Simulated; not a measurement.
# TaC (Fm-3m): phonon-mediated transition temperature, part 2 of 2

Wanted: λ, ω_log and Tc of TaC (Fm-3m). The cell shown first is a relaxed one, from steps not shown here.

DFT PBE, scalar-relativistic, plane waves, PAW; PAW set soft_1.

So far, coupling constant λ: step 2 (resistivity: q 4×4×4, k 12×12×12, scattering 20×20×20) 0.800. Also log mean phonon energy ħω_log (meV): step 2 21.4.

### Step 3. Coupling and resistivity: q 4×4×4, k 20×20×20, scattering 28×28×28

The next rung changes the k mesh of the density and its response; the scattering mesh, which samples the Fermi surface.

input.yaml reads:

```yaml
crystal:
  lattice:
    - [0.0, 2.2378791417, 2.2378791417]
    - [2.2378791417, 0.0, 2.2378791417]
    - [2.2378791417, 2.2378791417, 0.0]
  atoms:
    - { symbol: Ta, position: [0.0, 0.0, 0.0] }
    - { symbol: C, position: [0.5, 0.5, 0.5] }
kpoints:
  mp_grid: { grid: [20, 20, 20] }
hamiltonian:
  xc: pbe
  pseudopotentials: { kind: paw, paw: { folder: soft_1 } }
scf:
  occupations: { method: methfessel_paxton, width: 0.2 }
output:
  eigenvalues: true
phonons:
  method: dfpt
  qmesh: [4, 4, 4]
  temperatures: { t_max: 1000, t_step: 50 }
  qpath:
    path:
      - [[0.0, 0.0, 0.0], [0.5, 0.0, 0.5], [0.625, 0.25, 0.625]]
      - [[0.375, 0.375, 0.75], [0.0, 0.0, 0.0], [0.5, 0.5, 0.5], [0.5, 0.25, 0.75], [0.5, 0.0, 0.5]]
    npoints: 6
  electrical_resistivity:
    mesh: [28, 28, 28]
    temperatures: [20.0, 50.0, 80.0, 100.0, 150.0, 200.0, 273.0, 300.0, 400.0, 500.0, 600.0, 800.0]
  superconductivity: { mesh: [28, 28, 28] }
```

Launch:

```bash
$ dft run input.yaml --threads 16 --pin off --max-ram 92160MiB --backend cuda --events-out ev --progress --plain --runs-dir out --max-vram 78GiB
```

Numbers of over 12 decimals in the logs are rounded to 6 here.

Log:

```text
[...]
Crystal: 2 atoms, lattice volume = 22.415 Å³
Basis set: ecut = 420 eV, 411 PW (Γ), exchange–correlation on 48×48×48 points (8 copies of the dense FFT grid, shifted against one another)
Bands: 13, of which v1, the nominal top of the filled ones, is band 9 counted from 1 (8 counted from 0)
Symmetry: 48 space group operations
k-points: 256 of 8000
[...]
SCF iter   1: F=—  HF=-10186.337592 eV  |F-HF|=—  |Δ(HF+E_count)|=         —  Δρ=1.10e-1  dr2=3.84e0  ethr=3.10e-3  ⟨swp⟩=5.1  Hψ=37525  notcnv=0
[...]
SCF iter   2: F=—  HF=-10185.919095 eV  |F-HF|=—  |Δ(HF+E_count)|=   4.18e-1  S|Δr|=    0.00e0  Δρ=8.20e-2  dr2=2.17e0  ethr=3.10e-3  ⟨swp⟩=1.8  Hψ=6736  notcnv=0  defer=237
[...]
SCF iter   9: F=-10185.373878 eV  HF=-10185.373878 eV  |F-HF|=5.46e-12  |Δ(HF+E_count)|=  1.09e-11  S|Δr|=    0.00e0  Δρ=1.76e-8  dr2=3.78e-14  ethr=1.00e-12  ⟨swp⟩=9.6  Hψ=19690  notcnv=0
SCF 1 converged in 9 iterations: F = -10185.373878 eV  dr2 = 3.78e-14
[...]
NSCF: frozen V_eff on 256 k-points, pencils in batches of 32, up to order 68
[...]
NSCF: frozen V_eff on 256 k-points
[...]
SCF 2 converged in 9 iterations: F = -10185.373878 eV  dr2 = 3.60e-14
[...]
SCF converged after 9 iterations
[...]
vibrations of 64 cells: unjudged by the run; compare a larger repeat
[...]
--- Superconductivity: potentials and phonons of a 4×4×4 supercell ---
           mesh         λ    ħω_log (meV)  μ* declared at (meV)
       28×28×28    0.8163          21.108               37.325
       14×14×14    0.8039          21.405               37.629
          7×7×7    0.7479          22.256               38.360
  λ by the species' shares of the modes' patterns: Ta 0.6381, C 0.1783
[...]
0.08     13.518        14.373        12.655        12.648        12.915        12.887         12.892
      0.10     11.956        12.634        10.886        10.880        11.141        11.116         11.121
      0.12     10.451        10.987         9.276         9.271         9.526         9.505          9.509
      0.13      9.724        10.199         8.531         8.526         8.777         8.757          8.762
      0.14      9.015         9.436         7.824         7.820         8.067         8.049          8.053
      0.16      7.656         7.984         6.527         6.523         6.762         6.746          6.749
      0.20      5.215         5.405         4.376         4.374         4.589         4.578          4.581
[...]
converged in the mesh: between neighbouring meshes, the two finest first, λ moves by 1.52 % and 6.97 % and the anisotropic transition temperature over the full bandwidth at μ* = 0.13 by 2.32 % and 14.15 %; converged means that the two finest part by at most 2.00 % and 5.00 %
  vibrations of 64 cells: unjudged by the run; compare a larger repeat
[...]
```

Wall time 48 s (1 × NVIDIA GB200 with 16 threads of Arm Neoverse V2, shared host); peak memory 3.9 GiB; 7.8 min of CPU time.

This step gave:

- zero-point energy: 0.1364 eV/cell
- highest frequency, solved or plainly interpolated: 664.5 cm⁻¹
- Debye temperature (second moment): 809 K
- resistivity at 300 K: 16.9 μΩ cm
- coupling constant λ: 0.8163
- density of states at the Fermi level: 0.3169 states/eV a spin and cell
- log mean phonon energy ħω_log: 21.11 meV
- transport coupling constant λ_tr: 1.091, 1.091, 1.091 (xx, yy, zz)
- Drude plasma energy: 8.183, 8.183, 8.183 eV (xx, yy, zz)
- resistivity times mean free path: 7.037, 7.037, 7.037 × 10⁻¹⁶ Ω m² (xx, yy, zz)
- second-moment phonon energy ħω₂: 37.33 meV
- coupling λ by branch: 0.3, 0.18, 0.16, 0.055, 0.0547, 0.0666 (branches by rank of frequency)

Transition temperatures:

```
  μ*  McMillan Tc (K)  Allen–Dynes Tc (K)  isotropic Fermi-surface Tc (K)  isotropic full bandwidth Tc (K)  anisotropic Fermi-surface Tc (K)  anisotropic full bandwidth Tc (K)  anisotropic narrow window Tc (K)
0.08             13.5                14.4                            12.7                             12.6                              12.9                               12.9                              12.9
 0.1               12                12.6                            10.9                             10.9                              11.1                               11.1                              11.1
0.12             10.5                  11                            9.28                             9.27                              9.53                                9.5                              9.51
0.13             9.72                10.2                            8.53                             8.53                              8.78                               8.76                              8.76
0.14             9.01                9.44                            7.82                             7.82                              8.07                               8.05                              8.05
0.16             7.66                7.98                            6.53                             6.52                              6.76                               6.75                              6.75
 0.2             5.22                 5.4                            4.38                             4.37                              4.59                               4.58                              4.58
```

Between step 2 and this run (k-mesh 20×20×20 and scattering mesh 28×28×28) the value for the coupling constant λ moves from 0.800 to 0.816 (+2 %).

### Step 4. Coupling and resistivity: q 6×6×6, k 24×24×24, scattering 40×40×40

The next rung changes the q mesh, which sets the reach of the force constants and couplings; the k mesh of the density and its response; the scattering mesh, which samples the Fermi surface.

input.yaml, the sections that differ from step 3:

```yaml
kpoints:
  mp_grid: { grid: [24, 24, 24] }
phonons:
  method: dfpt
  qmesh: [6, 6, 6]
  temperatures: { t_max: 1000, t_step: 50 }
  qpath:
    path:
      - [[0.0, 0.0, 0.0], [0.5, 0.0, 0.5], [0.625, 0.25, 0.625]]
      - [[0.375, 0.375, 0.75], [0.0, 0.0, 0.0], [0.5, 0.5, 0.5], [0.5, 0.25, 0.75], [0.5, 0.0, 0.5]]
    npoints: 6
  electrical_resistivity:
    mesh: [40, 40, 40]
    temperatures: [20.0, 50.0, 80.0, 100.0, 150.0, 200.0, 273.0, 300.0, 400.0, 500.0, 600.0, 800.0]
  superconductivity: { mesh: [40, 40, 40] }
# crystal, hamiltonian, scf, output: as in step 3
```

Log:

```text
[...]
Crystal: 2 atoms, lattice volume = 22.415 Å³
Basis set: ecut = 420 eV, 411 PW (Γ), exchange–correlation on 48×48×48 points (8 copies of the dense FFT grid, shifted against one another)
Bands: 13, of which v1, the nominal top of the filled ones, is band 9 counted from 1 (8 counted from 0)
Symmetry: 48 space group operations
k-points: 413 of 13824
[...]
SCF iter   1: F=—  HF=-10186.336386 eV  |F-HF|=—  |Δ(HF+E_count)|=         —  Δρ=1.09e-1  dr2=3.83e0  ethr=3.10e-3  ⟨swp⟩=5.0  Hψ=60477  notcnv=0
[...]
SCF iter   2: F=—  HF=-10185.920711 eV  |F-HF|=—  |Δ(HF+E_count)|=   4.16e-1  S|Δr|=    0.00e0  Δρ=8.19e-2  dr2=2.16e0  ethr=3.10e-3  ⟨swp⟩=1.8  Hψ=10837  notcnv=0  defer=390
[...]
SCF iter   9: F=-10185.373770 eV  HF=-10185.373770 eV  |F-HF|=1.82e-12  |Δ(HF+E_count)|=  3.64e-12  S|Δr|=    0.00e0  Δρ=2.61e-8  dr2=1.05e-13  ethr=1.00e-12  ⟨swp⟩=9.8  Hψ=31593  notcnv=0
SCF 1 converged in 9 iterations: F = -10185.373770 eV  dr2 = 1.05e-13
[...]
SCF 2 converged in 9 iterations: F = -10185.373770 eV  dr2 = 1.01e-13
[...]
SCF converged after 9 iterations
[...]
vibrations of 216 cells: unjudged by the run; compare a larger repeat
[...]
--- Superconductivity: potentials and phonons of a 6×6×6 supercell ---
           mesh         λ    ħω_log (meV)  μ* declared at (meV)
       40×40×40    0.8145          21.061               37.309
       20×20×20    0.7984          21.349               37.618
       10×10×10    0.7699          21.596               37.598
  λ by the species' shares of the modes' patterns: Ta 0.6365, C 0.1780
[...]
0.08     13.433        14.279        12.566        12.566        12.826        12.799         12.807
      0.10     11.875        12.546        10.804        10.803        11.059        11.035         11.042
      0.12     10.376        10.906         9.202         9.201         9.451         9.430          9.436
      0.13      9.651        10.122         8.460         8.459         8.706         8.687          8.692
      0.14      8.945         9.361         7.757         7.756         8.000         7.982          7.986
      0.16      7.592         7.916         6.467         6.467         6.702         6.687          6.690
      0.20      5.163         5.350         4.330         4.331         4.543         4.534          4.536
[...]
vibrations of 216 cells: unjudged by the run; compare a larger repeat
[...]
```

Run time: 3.2 min. Hardware: 1 × NVIDIA GB200 with 16 threads; peak memory 14 GiB.

Numbers from this step:

```yaml
zero_point_energy: 0.1356 eV/cell
highest_frequency_solved_or_plainly_interpolated: 665.4 cm⁻¹
debye_temperature_second_moment: 806 K
resistivity_at_300_k: 16.86 μΩ cm
coupling_constant_lambda: 0.8145
density_of_states_at_the_fermi_level: 0.316 states/eV a spin and cell
log_mean_phonon_energy_omega_log: 21.06 meV
transport_coupling_constant_lambda_tr: 1.089, 1.089, 1.089 (xx, yy, zz)
drude_plasma_energy: 8.181, 8.181, 8.181 eV (xx, yy, zz)
resistivity_times_mean_free_path: 7.046, 7.046, 7.046 × 10⁻¹⁶ Ω m² (xx, yy, zz)
second_moment_phonon_energy_omega: 37.31 meV
coupling_lambda_by_branch: 0.301, 0.179, 0.158, 0.0551, 0.0546, 0.0662 (branches by rank of frequency)
```

Transition temperatures:

```
  μ*  McMillan Tc (K)  Allen–Dynes Tc (K)  isotropic Fermi-surface Tc (K)  isotropic full bandwidth Tc (K)  anisotropic Fermi-surface Tc (K)  anisotropic full bandwidth Tc (K)  anisotropic narrow window Tc (K)
0.08             13.4                14.3                            12.6                             12.6                              12.8                               12.8                              12.8
 0.1             11.9                12.5                            10.8                             10.8                              11.1                                 11                                11
0.12             10.4                10.9                             9.2                              9.2                              9.45                               9.43                              9.44
0.13             9.65                10.1                            8.46                             8.46                              8.71                               8.69                              8.69
0.14             8.95                9.36                            7.76                             7.76                                 8                               7.98                              7.99
0.16             7.59                7.92                            6.47                             6.47                               6.7                               6.69                              6.69
 0.2             5.16                5.35                            4.33                             4.33                              4.54                               4.53                              4.54
```

The Eliashberg function α²F has structure finer than the step of the table below, so its rows give means over 2.5 meV, whole bins alone (the curve runs from 0.324 to 82.5 meV). Peaks (meV: height): α²F 12.62: 0.774, 19.09: 0.674, 74.73: 1.18, 76.67: 0.623; α²F tr 12.62: 1.26, 19.09: 0.817, 74.73: 1.48, 76.67: 0.686.

Table of Eliashberg function α²F by phonon energy; means over each step:

```
phonon energy (meV)      α²F  α²F tr
                2.5   1.5e-4  3.8e-6
                5.0   7.8e-4  2.2e-4
                7.5  0.00233  8.8e-4
               10.0   0.0551  0.0798
               12.5    0.561   0.878
               15.0    0.481   0.702
               17.5    0.398   0.510
               20.0    0.431   0.489
               22.5   0.0129  0.0123
               25.0        0       0
               27.5        0       0
               30.0        0       0
               32.5        0       0
               35.0        0       0
               37.5        0       0
               40.0        0       0
               42.5        0       0
               45.0        0       0
               47.5        0       0
               50.0        0       0
               52.5        0       0
               55.0        0       0
               57.5        0       0
               60.0        0       0
               62.5        0       0
               65.0        0       0
               67.5    0.117  0.0898
               70.0    0.327   0.299
               72.5    0.510   0.497
               75.0    0.804   0.962
               77.5    0.499   0.585
               80.0    0.321   0.403
```

The Eliashberg function α²F has structure finer than the step of the table below, so its rows give means over 2.5 meV, whole bins alone (the curve runs from 0.324 to 82.5 meV). Peaks (meV: height): α²F 12.62: 0.774, 19.09: 0.674, 74.73: 1.18, 76.67: 0.623; Ta 12.62: 0.770, 19.09: 0.669; C 74.73: 1.18, 76.67: 0.620.

Eliashberg function α²F against phonon energy; means over each step:

```
phonon energy (meV)      α²F       Ta        C
                2.5   1.5e-4   1.5e-4        0
                5.0   7.8e-4   7.6e-4   4.3e-5
                7.5  0.00233  0.00222   1.1e-4
               10.0   0.0551   0.0548   3.2e-4
               12.5    0.561    0.559  0.00251
               15.0    0.481    0.479  0.00248
               17.5    0.398    0.396  0.00291
               20.0    0.431    0.427  0.00324
               22.5   0.0129   0.0128   5.1e-5
               25.0        0        0        0
               27.5        0        0        0
               30.0        0        0        0
               32.5        0        0        0
               35.0        0        0        0
               37.5        0        0        0
               40.0        0        0        0
               42.5        0        0        0
               45.0        0        0        0
               47.5        0        0        0
               50.0        0        0        0
               52.5        0        0        0
               55.0        0        0        0
               57.5        0        0        0
               60.0        0        0        0
               62.5        0        0        0
               65.0        0        0        0
               67.5    0.117  0.00489    0.112
               70.0    0.327  0.00759    0.320
               72.5    0.510  0.00607    0.504
               75.0    0.804  0.00442    0.800
               77.5    0.499  0.00163    0.497
               80.0    0.321   3.5e-4    0.320
```

Anisotropic full-bandwidth solution, weighted at the Fermi level. Gaps:

```
 mu*  T (K)  mean gap (meV)  5 % (meV)  95 % (meV)  mean Z
 0.1   2.76            1.76       1.54        1.97     1.8
 0.1   5.52            1.69       1.48        1.89     1.8
 0.1   8.28            1.38       1.21        1.54     1.8
 0.1   9.93           0.941      0.826        1.05    1.81
0.13   2.17            1.36       1.18        1.53     1.8
0.13   4.34            1.31       1.13        1.47     1.8
0.13   6.52            1.06      0.925         1.2    1.81
0.13   7.82           0.724       0.63       0.815    1.81
0.16   1.67            1.03      0.884        1.17    1.81
0.16   3.34           0.988      0.847        1.12    1.81
0.16   5.02           0.803      0.689       0.912    1.81
0.16   6.02           0.546      0.469        0.62    1.81
```

Table of dTc/da2F by phonon energy:

```
phonon energy (meV)  dTc/da2F (K/meV)
                2.5              3.12
                5.0              4.08
                7.5              4.06
               10.0              3.80
               12.5              3.50
               15.0              3.22
               17.5              2.97
               20.0              2.74
               22.5              2.54
               25.0              2.36
               27.5              2.21
               30.0              2.07
               32.5              1.94
               35.0              1.83
               37.5              1.73
               40.0              1.63
               42.5              1.56
               45.0              1.47
               47.5              1.40
               50.0              1.33
               52.5              1.28
               55.0              1.22
               57.5              1.17
               60.0              1.12
               62.5              1.08
               65.0              1.03
               67.5             0.994
               70.0             0.959
               72.5             0.923
               75.0             0.891
               77.5             0.860
               80.0             0.831
```

Table of share of the Fermi-level states by lambda of a state:

```
lambda of a state  share of the Fermi-level states
            0.648                           0.0016
            0.663                           0.0142
            0.677                           0.0727
            0.692                           0.0682
            0.706                           0.0407
            0.720                           0.0445
            0.735                           0.0199
            0.749                           0.0429
            0.764                            0.026
            0.778                            0.038
            0.792                           0.0347
            0.807                           0.0546
            0.821                           0.0528
            0.836                           0.0558
            0.850                           0.0453
            0.864                           0.0688
            0.879                           0.0598
            0.893                           0.0936
            0.907                           0.0471
            0.922                           0.0361
            0.936                           0.0289
            0.951                           0.0161
            0.965                           0.0236
            0.979                           0.0142
```

### Step 5. Outcome

- meshes: q 6×6×6, k 24×24×24, scattering 40×40×40
- coupling constant λ: 0.815
- log mean phonon energy ħω_log: 21.1 meV
- Allen–Dynes Tc at μ* = 0.1: 12.5 K
- Allen–Dynes Tc at μ* = 0.13: 10.1 K
- anisotropic Eliashberg Tc at μ* = 0.1: 11 K
- anisotropic Eliashberg Tc at μ* = 0.13: 8.69 K

What this shows: In the last run (PBE, q 6×6×6, k 24×24×24, scattering 40×40×40), with λ = 0.81 and ħω_log = 21.1 meV, Tc at μ* = 0.13 is 9.7 K by McMillan's formula, 10 K by Allen and Dynes's and 8.7 K by the anisotropic Eliashberg equations. Allen and Dynes's formula meets the measured 10.3 K at μ* near 0.13. Raising μ* from 0.10 to 0.16 lowers the Allen–Dynes value from 12 to 7.9 K. The mean gap at a quarter of Tc gives 2Δ/k_B Tc = 3.63, against 3.53 in weak-coupling theory. By the run's own test λ is not converged in the fine mesh: it moves by 2 % between the two finest, and by up to 3 % in the other runs. The run's transport test calls it not converged in the mesh; ρ(300 K) moves by 3 % in the component that moves most. λ of these runs moves by 2 to 3 % between their two finest meshes, and Tc by more, so small gaps between the runs or to the measured value rank nothing. Over the runs, λ takes the values 0.800, 0.816 and 0.815, in the order shown. No spin–orbit coupling, which matters for Ta. μ* is a typed number, phonons are harmonic, and spin fluctuations are left out; at μ* = 0.13 McMillan's formula turns 1 % in λ into about 2.3 % in Tc.

Calculation against experiment:

| quantity | measured | Allen–Dynes, PBE, q 4×4×4, fine 20×20×20 | Eliashberg, PBE, q 4×4×4, fine 20×20×20 | Allen–Dynes, PBE, q 4×4×4, fine 28×28×28 | Eliashberg, PBE, q 4×4×4, fine 28×28×28 | Allen–Dynes, PBE, q 6×6×6, fine 40×40×40 | Eliashberg, PBE, q 6×6×6, fine 40×40×40 |
| --- | --- | --- | --- | --- | --- | --- | --- |
| superconducting transition temperature (μ* = 0.13) (kelvin) | 10.3 | 9.82 (-4.7 %) | 8.42 (-18.3 %) | 10.20 (-1.0 %) | 8.76 (-15.0 %) | 10.10 (-1.9 %) | 8.69 (-15.6 %) |

Measured values from arxiv:2102.02003 (2021).

Verdict: For the superconducting transition temperature, of the levels listed nearest comes Allen–Dynes, PBE, q 4×4×4, fine 28×28×28 (-1.0 %, good agreement) and farthest Eliashberg, PBE, q 4×4×4, fine 20×20×20 (-18.3 %, fair agreement). Limits of convergence are named above.

[Logs are printed without paths, hosts, clocks, repeated set-up lines and the standing remarks that a program may print on its own settings, such as how far it seeks lower states.]

[Hosts, paths, dates, database ids (printed as entryN), source tags and the programs' standing remarks are cut or masked in the printed files.]
